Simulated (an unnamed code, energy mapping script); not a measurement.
# EuGe3Pt: exchange couplings from total energies, part 2 of 3

Wanted: the magnetic order of EuGe3Pt, its couplings and an estimate of its ordering temperature, by PBE+U (3.96 eV).

PBE with U = 3.96 eV on Eu f, ortho-atomic projectors; plane waves, U on orthogonalised atomic orbitals unless named otherwise, collinear spin, no spin–orbit coupling.

So far. Step 3 (Run 1 (parallel; cell A, 10 atoms)): The run ends ferromagnetic. Step 4 (Run 2 (compensated +−; cell A, 10 atoms)): The run ends antiferromagnetic, 0.17 meV a magnetic atom below the parallel order of its cell (energies taken at zero occupation width, not the printed F).

### Step 5. Run 3 (parallel; cell B, 10 atoms)

A new cell needs its own zero of energy.

This run holds the same structure in another cell (a 5.939 → 4.463 Å, c 6.312 → 8.667 Å, α 90.0 → 72.6°, β 90.0 → 75.1°, γ 115.8 → 67.9°).

Contents of input.yaml:

```yaml
crystal:
  lattice:
    - [4.4633, 0.0, 0.0]
    - [2.23165, -2.23165, -5.03125]
    - [2.23165, 6.69495, -5.03125]
  atoms:
    - { symbol: Eu, position: [0.0, 0.0, 0.0], spin: 7.0 }
    - { symbol: Eu, position: [0.0, 0.5, 0.5], spin: 7.0 }
    - { symbol: Ge, position: [0.4045, 0.39325, 0.79775] }
    - { symbol: Ge, position: [0.4045, 0.89325, 0.29775] }
    - { symbol: Ge, position: [0.25688, 0.36468, 0.12156] }
    - { symbol: Ge, position: [0.25688, 0.86468, 0.62156] }
    - { symbol: Ge, position: [0.75688, 0.61468, 0.87156] }
    - { symbol: Ge, position: [0.75688, 0.11468, 0.37156] }
    - { symbol: Pt, position: [0.64751, 0.028735, 0.676245] }
    - { symbol: Pt, position: [0.64751, 0.528735, 0.176245] }
magnetization:
  spin_polarized: true
kpoints:
  mp_grid: { grid: [7, 7, 7] }
hamiltonian:
  xc: pbe
  hubbard:
    sites:
      - { species: Eu, l: f, u_eff: 3.96 }
      - { site: 0, l: f, u_eff: 3.96, starting_ns: [{ spin: up, occupation_matrix: eu1_major }, { spin: down, occupation_matrix: eu1_minor }] }
      - { site: 1, l: f, u_eff: 3.96, starting_ns: [{ spin: up, occupation_matrix: eu1_major }, { spin: down, occupation_matrix: eu1_minor }] }
    projectors: ortho-atomic
    occupation_matrices:
      eu1_major:
        matrix:
          - [0.988, 0.0, 0.0, 0.0, 0.0, 0.0, 0.0]
          - [0.0, 0.989, 0.0, 0.0, 0.0, -0.004, 0.0]
          - [0.0, 0.0, 0.989, 0.0, 0.0, 0.0, 0.004]
          - [0.0, 0.0, 0.0, 0.99, 0.0, 0.0, 0.0]
          - [0.0, 0.0, 0.0, 0.0, 0.98, 0.0, 0.0]
          - [0.0, -0.004, 0.0, 0.0, 0.0, 0.988, 0.0]
          - [0.0, 0.0, 0.004, 0.0, 0.0, 0.0, 0.988]
      eu1_minor:
        matrix:
          - [0.002, 0.0, 0.0, 0.0, 0.0, 0.0, 0.0]
          - [0.0, 0.001, 0.0, 0.0, 0.0, 0.0, 0.0]
          - [0.0, 0.0, 0.001, 0.0, 0.0, 0.0, 0.0]
          - [0.0, 0.0, 0.0, 0.003, 0.0, 0.0, 0.0]
          - [0.0, 0.0, 0.0, 0.0, 0.002, 0.0, 0.0]
          - [0.0, 0.0, 0.0, 0.0, 0.0, 0.002, 0.0]
          - [0.0, 0.0, 0.0, 0.0, 0.0, 0.0, 0.002]
scf:
  occupations: { method: fermi_dirac, width: 0.1 }
output:
  eigenvalues: true
```

Run with:

```
$ dft run input.yaml --threads 4 --pin off --max-ram 8192MiB --backend cpu --events-out ev --progress --plain --runs-dir out
```

Numbers of over 12 decimals in the logs are rounded to 6 here.

What it wrote:

```text
[...]
Crystal: 10 atoms, lattice volume = 200.456 Å³
Basis set: ecut = 420 eV, 3921 PW (Γ)
Bands: 101, of which v1, the nominal top of the filled ones, is band 77 counted from 1 (76 counted from 0)
Symmetry: 4 space group operations
[...]
k-points: 100 of 343 (time reversal used)
[...]
Starting moments: Σ|m| = 14 μB on 2 of 10 sites
[...]
k-point 1 ↑: bands = [... 73 lower, 12.5926, 12.5951, 12.6208, 12.6280, 12.6672, 12.6717, 12.6736, 12.6875, ... 20 higher]
  k-point 2 ↑: bands = [... 73 lower, 12.5930, 12.6025, 12.6235, 12.6278, 12.6781, 12.7002, 12.7127, 12.7235, ... 20 higher]
  k-point 99 ↓: bands = [... 73 lower, 16.9386, 16.9572, 17.0876, 17.1357, 17.3397, 17.4566, 17.9851, 18.0347, ... 20 higher]
Occupation matrices written to <dir>
[key lines of the parts left out:]
SCF converged after 16 iterations
Magnetization: 13.9023 μB (83.9512 up, 70.0488 down)
Free energy (F): -68354.895085 eV
Fermi energy:    13.772556 eV
```

It took 4.1 min on 4 threads of Arm Neoverse V1, shared host; peak memory 3.3 GiB; 16 min of CPU time.

The run ends ferromagnetic. For each magnetic atom its energy differs from the parallel run of the first cell by 10.08 meV, an error that one common reference would have brought in.

### Step 6. Order 4: compensated +−, cell B of 10 atoms

This order reverses 2 of the 4 neighbours at 4.46 Å, 4 of the 8 neighbours at 5.94 Å and 4 of the 4 neighbours at 6.31 Å, counted for an average magnetic atom.

Edit input.yaml of step 5 so:

```diff
@@ -7,3 +7,3 @@
     - { symbol: Eu, position: [0.0, 0.0, 0.0], spin: 7.0 }
-    - { symbol: Eu, position: [0.0, 0.5, 0.5], spin: 7.0 }
+    - { symbol: Eu, position: [0.0, 0.5, 0.5], spin: -7.0 }
     - { symbol: Ge, position: [0.4045, 0.39325, 0.79775] }
@@ -26,3 +26,3 @@
       - { site: 0, l: f, u_eff: 3.96, starting_ns: [{ spin: up, occupation_matrix: eu1_major }, { spin: down, occupation_matrix: eu1_minor }] }
-      - { site: 1, l: f, u_eff: 3.96, starting_ns: [{ spin: up, occupation_matrix: eu1_major }, { spin: down, occupation_matrix: eu1_minor }] }
+      - { site: 1, l: f, u_eff: 3.96, starting_ns: [{ spin: up, occupation_matrix: eu1_minor }, { spin: down, occupation_matrix: eu1_major }] }
     projectors: ortho-atomic
```

What it wrote:

```text
[...]
Crystal: 10 atoms, lattice volume = 200.456 Å³
Basis set: ecut = 420 eV, 3921 PW (Γ)
Bands: 101, of which v1, the nominal top of the filled ones, is band 77 counted from 1 (76 counted from 0)
Symmetry: 2 space group operations
[...]
k-points: 100 of 343 (time reversal used)
[...]
Starting moments: Σ|m| = 14 μB on 2 of 10 sites
[...]
k-point 1 ↑: bands = [... 73 lower, 12.6446, 12.7081, 13.4440, 13.7343, 13.8721, 14.1016, 14.7600, 15.1777, ... 20 higher]
  k-point 2 ↑: bands = [... 73 lower, 12.6867, 12.7027, 13.1516, 13.2119, 13.7152, 13.9180, 14.9177, 15.4131, ... 20 higher]
  k-point 99 ↓: bands = [... 73 lower, 12.6436, 12.6574, 12.6954, 13.4266, 14.2090, 14.9830, 15.2401, 16.7984, ... 20 higher]
Occupation matrices written to <dir>
[key lines of the parts left out:]
SCF converged after 17 iterations
Magnetization: 0.0000 μB (77.0000 up, 77.0000 down)
Free energy (F): -68354.898281 eV
Fermi energy:    13.774619 eV
```

It took 2.4 min on 4 threads; peak memory 3 GiB; 9.4 min of CPU time.

The run ends antiferromagnetic, 1.87 meV a magnetic atom below the parallel order of its cell (energies taken at zero occupation width, not the printed F).

### Step 7. Run 5 (parallel; cell C, 10 atoms)

A new cell needs its own zero of energy.

This run holds the same structure in another cell (b 5.939 → 4.463 Å, c 8.667 → 10.062 Å, α 72.6 → 90.0°, β 75.1 → 90.0°, γ 67.9 → 90.0°).

Contents of input.yaml:

```yaml
crystal:
  lattice:
    - [0.0, -4.4633, 0.0]
    - [-4.4633, 0.0, 0.0]
    - [0.0, 0.0, -10.0625]
  atoms:
    - { symbol: Eu, position: [0.5, 0.5, 0.5], spin: 7.0 }
    - { symbol: Eu, position: [0.0, 0.0, 0.0], spin: 7.0 }
    - { symbol: Ge, position: [0.5, 0.5, 0.0955] }
    - { symbol: Ge, position: [0.0, 0.0, 0.5955] }
    - { symbol: Ge, position: [0.0, 0.5, 0.24312] }
    - { symbol: Ge, position: [0.5, 0.0, 0.74312] }
    - { symbol: Ge, position: [0.5, 0.0, 0.24312] }
    - { symbol: Ge, position: [0.0, 0.5, 0.74312] }
    - { symbol: Pt, position: [0.5, 0.5, 0.85249] }
    - { symbol: Pt, position: [0.0, 0.0, 0.35249] }
magnetization:
  spin_polarized: true
kpoints:
  mp_grid: { grid: [6, 6, 3] }
hamiltonian:
  xc: pbe
  hubbard:
    sites:
      - { species: Eu, l: f, u_eff: 3.96 }
      - { site: 0, l: f, u_eff: 3.96, starting_ns: [{ spin: up, occupation_matrix: eu1_major }, { spin: down, occupation_matrix: eu1_minor }] }
      - { site: 1, l: f, u_eff: 3.96, starting_ns: [{ spin: up, occupation_matrix: eu1_major }, { spin: down, occupation_matrix: eu1_minor }] }
    projectors: ortho-atomic
    occupation_matrices:
      eu1_major:
        matrix:
          - [0.988, 0.0, 0.0, 0.0, 0.0, 0.0, 0.0]
          - [0.0, 0.989, 0.0, 0.0, 0.0, -0.004, 0.0]
          - [0.0, 0.0, 0.989, 0.0, 0.0, 0.0, 0.004]
          - [0.0, 0.0, 0.0, 0.99, 0.0, 0.0, 0.0]
          - [0.0, 0.0, 0.0, 0.0, 0.98, 0.0, 0.0]
          - [0.0, -0.004, 0.0, 0.0, 0.0, 0.988, 0.0]
          - [0.0, 0.0, 0.004, 0.0, 0.0, 0.0, 0.988]
      eu1_minor:
        matrix:
          - [0.002, 0.0, 0.0, 0.0, 0.0, 0.0, 0.0]
          - [0.0, 0.001, 0.0, 0.0, 0.0, 0.0, 0.0]
          - [0.0, 0.0, 0.001, 0.0, 0.0, 0.0, 0.0]
          - [0.0, 0.0, 0.0, 0.003, 0.0, 0.0, 0.0]
          - [0.0, 0.0, 0.0, 0.0, 0.002, 0.0, 0.0]
          - [0.0, 0.0, 0.0, 0.0, 0.0, 0.002, 0.0]
          - [0.0, 0.0, 0.0, 0.0, 0.0, 0.0, 0.002]
scf:
  occupations: { method: fermi_dirac, width: 0.1 }
output:
  eigenvalues: true
```

What it wrote:

```text
[...]
Crystal: 10 atoms, lattice volume = 200.456 Å³
Basis set: ecut = 420 eV, 3953 PW (Γ)
Bands: 101, of which v1, the nominal top of the filled ones, is band 77 counted from 1 (76 counted from 0)
Symmetry: 16 space group operations
[...]
k-points: 20 of 108 (time reversal used)
[...]
Starting moments: Σ|m| = 14 μB on 2 of 10 sites
[...]
k-point 1 ↑: bands = [... 73 lower, 12.6468, 12.6654, 12.6719, 12.6772, 12.6834, 12.6987, 12.7190, 12.7190, ... 20 higher]
  k-point 2 ↑: bands = [... 73 lower, 12.6183, 12.6486, 12.6496, 12.6606, 12.6848, 12.7146, 12.7188, 12.7298, ... 20 higher]
  k-point 19 ↓: bands = [... 73 lower, 17.1140, 17.5287, 17.5287, 18.1720, 18.1720, 18.3810, 18.3810, 19.2038, ... 20 higher]
Occupation matrices written to <dir>
[key lines of the parts left out:]
SCF converged after 17 iterations
Magnetization: 13.9132 μB (83.9566 up, 70.0434 down)
Free energy (F): -68354.869393 eV
Fermi energy:    13.815027 eV
```

Elapsed: 50 s, on 4 threads; peak memory 1.2 GiB; 3.2 min of CPU time.

The run ends ferromagnetic. For each magnetic atom its energy differs from the parallel run of the first cell by 23.68 meV, an error that one common reference would have brought in.

### Step 8. Compensated +− start in cell C (10 atoms)

This order reverses 0 of the 4 neighbours at 4.46 Å, 8 of the 8 neighbours at 5.94 Å and 0 of the 4 neighbours at 6.31 Å, counted for an average magnetic atom.

Edit input.yaml of step 7 so:

```diff
@@ -7,3 +7,3 @@
     - { symbol: Eu, position: [0.5, 0.5, 0.5], spin: 7.0 }
-    - { symbol: Eu, position: [0.0, 0.0, 0.0], spin: 7.0 }
+    - { symbol: Eu, position: [0.0, 0.0, 0.0], spin: -7.0 }
     - { symbol: Ge, position: [0.5, 0.5, 0.0955] }
@@ -26,3 +26,3 @@
       - { site: 0, l: f, u_eff: 3.96, starting_ns: [{ spin: up, occupation_matrix: eu1_major }, { spin: down, occupation_matrix: eu1_minor }] }
-      - { site: 1, l: f, u_eff: 3.96, starting_ns: [{ spin: up, occupation_matrix: eu1_major }, { spin: down, occupation_matrix: eu1_minor }] }
+      - { site: 1, l: f, u_eff: 3.96, starting_ns: [{ spin: up, occupation_matrix: eu1_minor }, { spin: down, occupation_matrix: eu1_major }] }
     projectors: ortho-atomic
```

What it wrote:

```text
[...]
Crystal: 10 atoms, lattice volume = 200.456 Å³
Basis set: ecut = 420 eV, 3953 PW (Γ)
Bands: 101, of which v1, the nominal top of the filled ones, is band 77 counted from 1 (76 counted from 0)
Symmetry: 8 space group operations
[...]
k-points: 20 of 108 (time reversal used)
[...]
Starting moments: Σ|m| = 14 μB on 2 of 10 sites
[...]
k-point 1 ↑: bands = [... 73 lower, 12.6797, 12.7823, 14.5651, 14.5651, 14.5763, 14.8270, 14.9041, 15.2534, ... 20 higher]
  k-point 2 ↑: bands = [... 73 lower, 12.6880, 12.9211, 13.6719, 13.9549, 14.1107, 15.0323, 15.4971, 15.6482, ... 20 higher]
  k-point 19 ↓: bands = [... 73 lower, 12.6456, 12.6486, 12.6486, 12.6694, 15.2206, 15.4767, 17.0161, 17.0161, ... 20 higher]
Occupation matrices written to <dir>
[key lines of the parts left out:]
SCF converged after 18 iterations
Magnetization: 0.0000 μB (77.0000 up, 77.0000 down)
Free energy (F): -68354.876184 eV
Fermi energy:    13.815541 eV
```

The job ended after 28 s (4 threads; peak memory 1.1 GiB).

The run ends antiferromagnetic, 3.78 meV a magnetic atom below the parallel order of its cell (energies taken at zero occupation width, not the printed F).

### Step 9. Order 7: parallel, cell D of 15 atoms

The parallel order again, as the reference for this cell.

Contents of input.yaml:

```yaml
crystal:
  lattice:
    - [-2.23165, 2.23165, 5.03125]
    - [4.4633, 4.4633, 0.0]
    - [-6.69495, 2.23165, -5.03125]
  atoms:
    - { symbol: Eu, position: [0.0, 0.0, 0.0], spin: 7.0 }
    - { symbol: Eu, position: [0.666666667, 0.333333333, 0.666666667], spin: 7.0 }
    - { symbol: Eu, position: [0.333333333, 0.666666667, 0.333333333], spin: 7.0 }
    - { symbol: Ge, position: [0.539333333, 0.865166667, 0.730333333] }
    - { symbol: Ge, position: [0.206, 0.1985, 0.397] }
    - { symbol: Ge, position: [0.872666667, 0.531833333, 0.063666667] }
    - { symbol: Ge, position: [0.509173333, 0.247706667, 0.995413333] }
    - { symbol: Ge, position: [0.17584, 0.58104, 0.66208] }
    - { symbol: Ge, position: [0.842506667, 0.914373333, 0.328746667] }
    - { symbol: Ge, position: [0.17584, 0.08104, 0.66208] }
    - { symbol: Ge, position: [0.842506667, 0.414373333, 0.328746667] }
    - { symbol: Ge, position: [0.509173333, 0.747706667, 0.995413333] }
    - { symbol: Pt, position: [0.863346667, 0.784163333, 0.568326667] }
    - { symbol: Pt, position: [0.530013333, 0.117496667, 0.234993333] }
    - { symbol: Pt, position: [0.19668, 0.45083, 0.90166] }
magnetization:
  spin_polarized: true
kpoints:
  mp_grid: { grid: [5, 5, 5] }
hamiltonian:
  xc: pbe
  hubbard:
    sites:
      - { species: Eu, l: f, u_eff: 3.96 }
      - { site: 0, l: f, u_eff: 3.96, starting_ns: [{ spin: up, occupation_matrix: eu1_major }, { spin: down, occupation_matrix: eu1_minor }] }
      - { site: 1, l: f, u_eff: 3.96, starting_ns: [{ spin: up, occupation_matrix: eu1_major }, { spin: down, occupation_matrix: eu1_minor }] }
      - { site: 2, l: f, u_eff: 3.96, starting_ns: [{ spin: up, occupation_matrix: eu1_major }, { spin: down, occupation_matrix: eu1_minor }] }
    projectors: ortho-atomic
    occupation_matrices:
      eu1_major:
        matrix:
          - [0.988, 0.0, 0.0, 0.0, 0.0, 0.0, 0.0]
          - [0.0, 0.989, 0.0, 0.0, 0.0, -0.004, 0.0]
          - [0.0, 0.0, 0.989, 0.0, 0.0, 0.0, 0.004]
          - [0.0, 0.0, 0.0, 0.99, 0.0, 0.0, 0.0]
          - [0.0, 0.0, 0.0, 0.0, 0.98, 0.0, 0.0]
          - [0.0, -0.004, 0.0, 0.0, 0.0, 0.988, 0.0]
          - [0.0, 0.0, 0.004, 0.0, 0.0, 0.0, 0.988]
      eu1_minor:
        matrix:
          - [0.002, 0.0, 0.0, 0.0, 0.0, 0.0, 0.0]
          - [0.0, 0.001, 0.0, 0.0, 0.0, 0.0, 0.0]
          - [0.0, 0.0, 0.001, 0.0, 0.0, 0.0, 0.0]
          - [0.0, 0.0, 0.0, 0.003, 0.0, 0.0, 0.0]
          - [0.0, 0.0, 0.0, 0.0, 0.002, 0.0, 0.0]
          - [0.0, 0.0, 0.0, 0.0, 0.0, 0.002, 0.0]
          - [0.0, 0.0, 0.0, 0.0, 0.0, 0.0, 0.002]
scf:
  occupations: { method: fermi_dirac, width: 0.1 }
output:
  eigenvalues: true
```

What it wrote:

```text
[...]
Crystal: 15 atoms, lattice volume = 300.683 Å³
Basis set: ecut = 420 eV, 5909 PW (Γ)
Bands: 152, of which v1, the nominal top of the filled ones, is band 116 counted from 1 (115 counted from 0)
Symmetry: 6 space group operations
[...]
k-points: 39 of 125 (time reversal used)
[...]
Starting moments: Σ|m| = 21 μB on 3 of 15 sites
[...]
k-point 1 ↑: bands = [... 112 lower, 12.6107, 12.6124, 12.6203, 12.6369, 12.6534, 12.6643, 12.6743, 12.6757, ... 32 higher]
  k-point 2 ↑: bands = [... 112 lower, 12.6121, 12.6136, 12.6142, 12.6388, 12.6514, 12.6623, 12.6705, 12.6839, ... 32 higher]
  k-point 38 ↓: bands = [... 112 lower, 16.2163, 16.4987, 16.5080, 16.7489, 16.7882, 17.0400, 17.3979, 17.8090, ... 32 higher]
Occupation matrices written to <dir>
[key lines of the parts left out:]
SCF converged after 15 iterations
Magnetization: 20.8331 μB (125.9166 up, 105.0834 down)
Free energy (F): -102532.363022 eV
Fermi energy:    13.762777 eV
```

Wall time 3.9 min (4 threads); peak memory 3.3 GiB; 15 min of CPU time.

The run ends ferromagnetic. For each magnetic atom its energy differs from the parallel run of the first cell by 3.16 meV, an error that one common reference would have brought in.

[end of part 2 of 3]

[Logs and program files are shortened in this print: banners, set-up blocks, solver, clock and traceback lines can be left out without a mark of their own.]

[Logs are printed without paths, hosts, clocks, repeated set-up lines and the standing remarks that a program may print on its own settings, such as how far it seeks lower states.]

[Hosts, paths, dates, database ids (printed as entryN), source tags and the programs' standing remarks are cut or masked in the printed files.]

[Where a cell is said to come from a database of computed structures, the database is the Materials Project.]
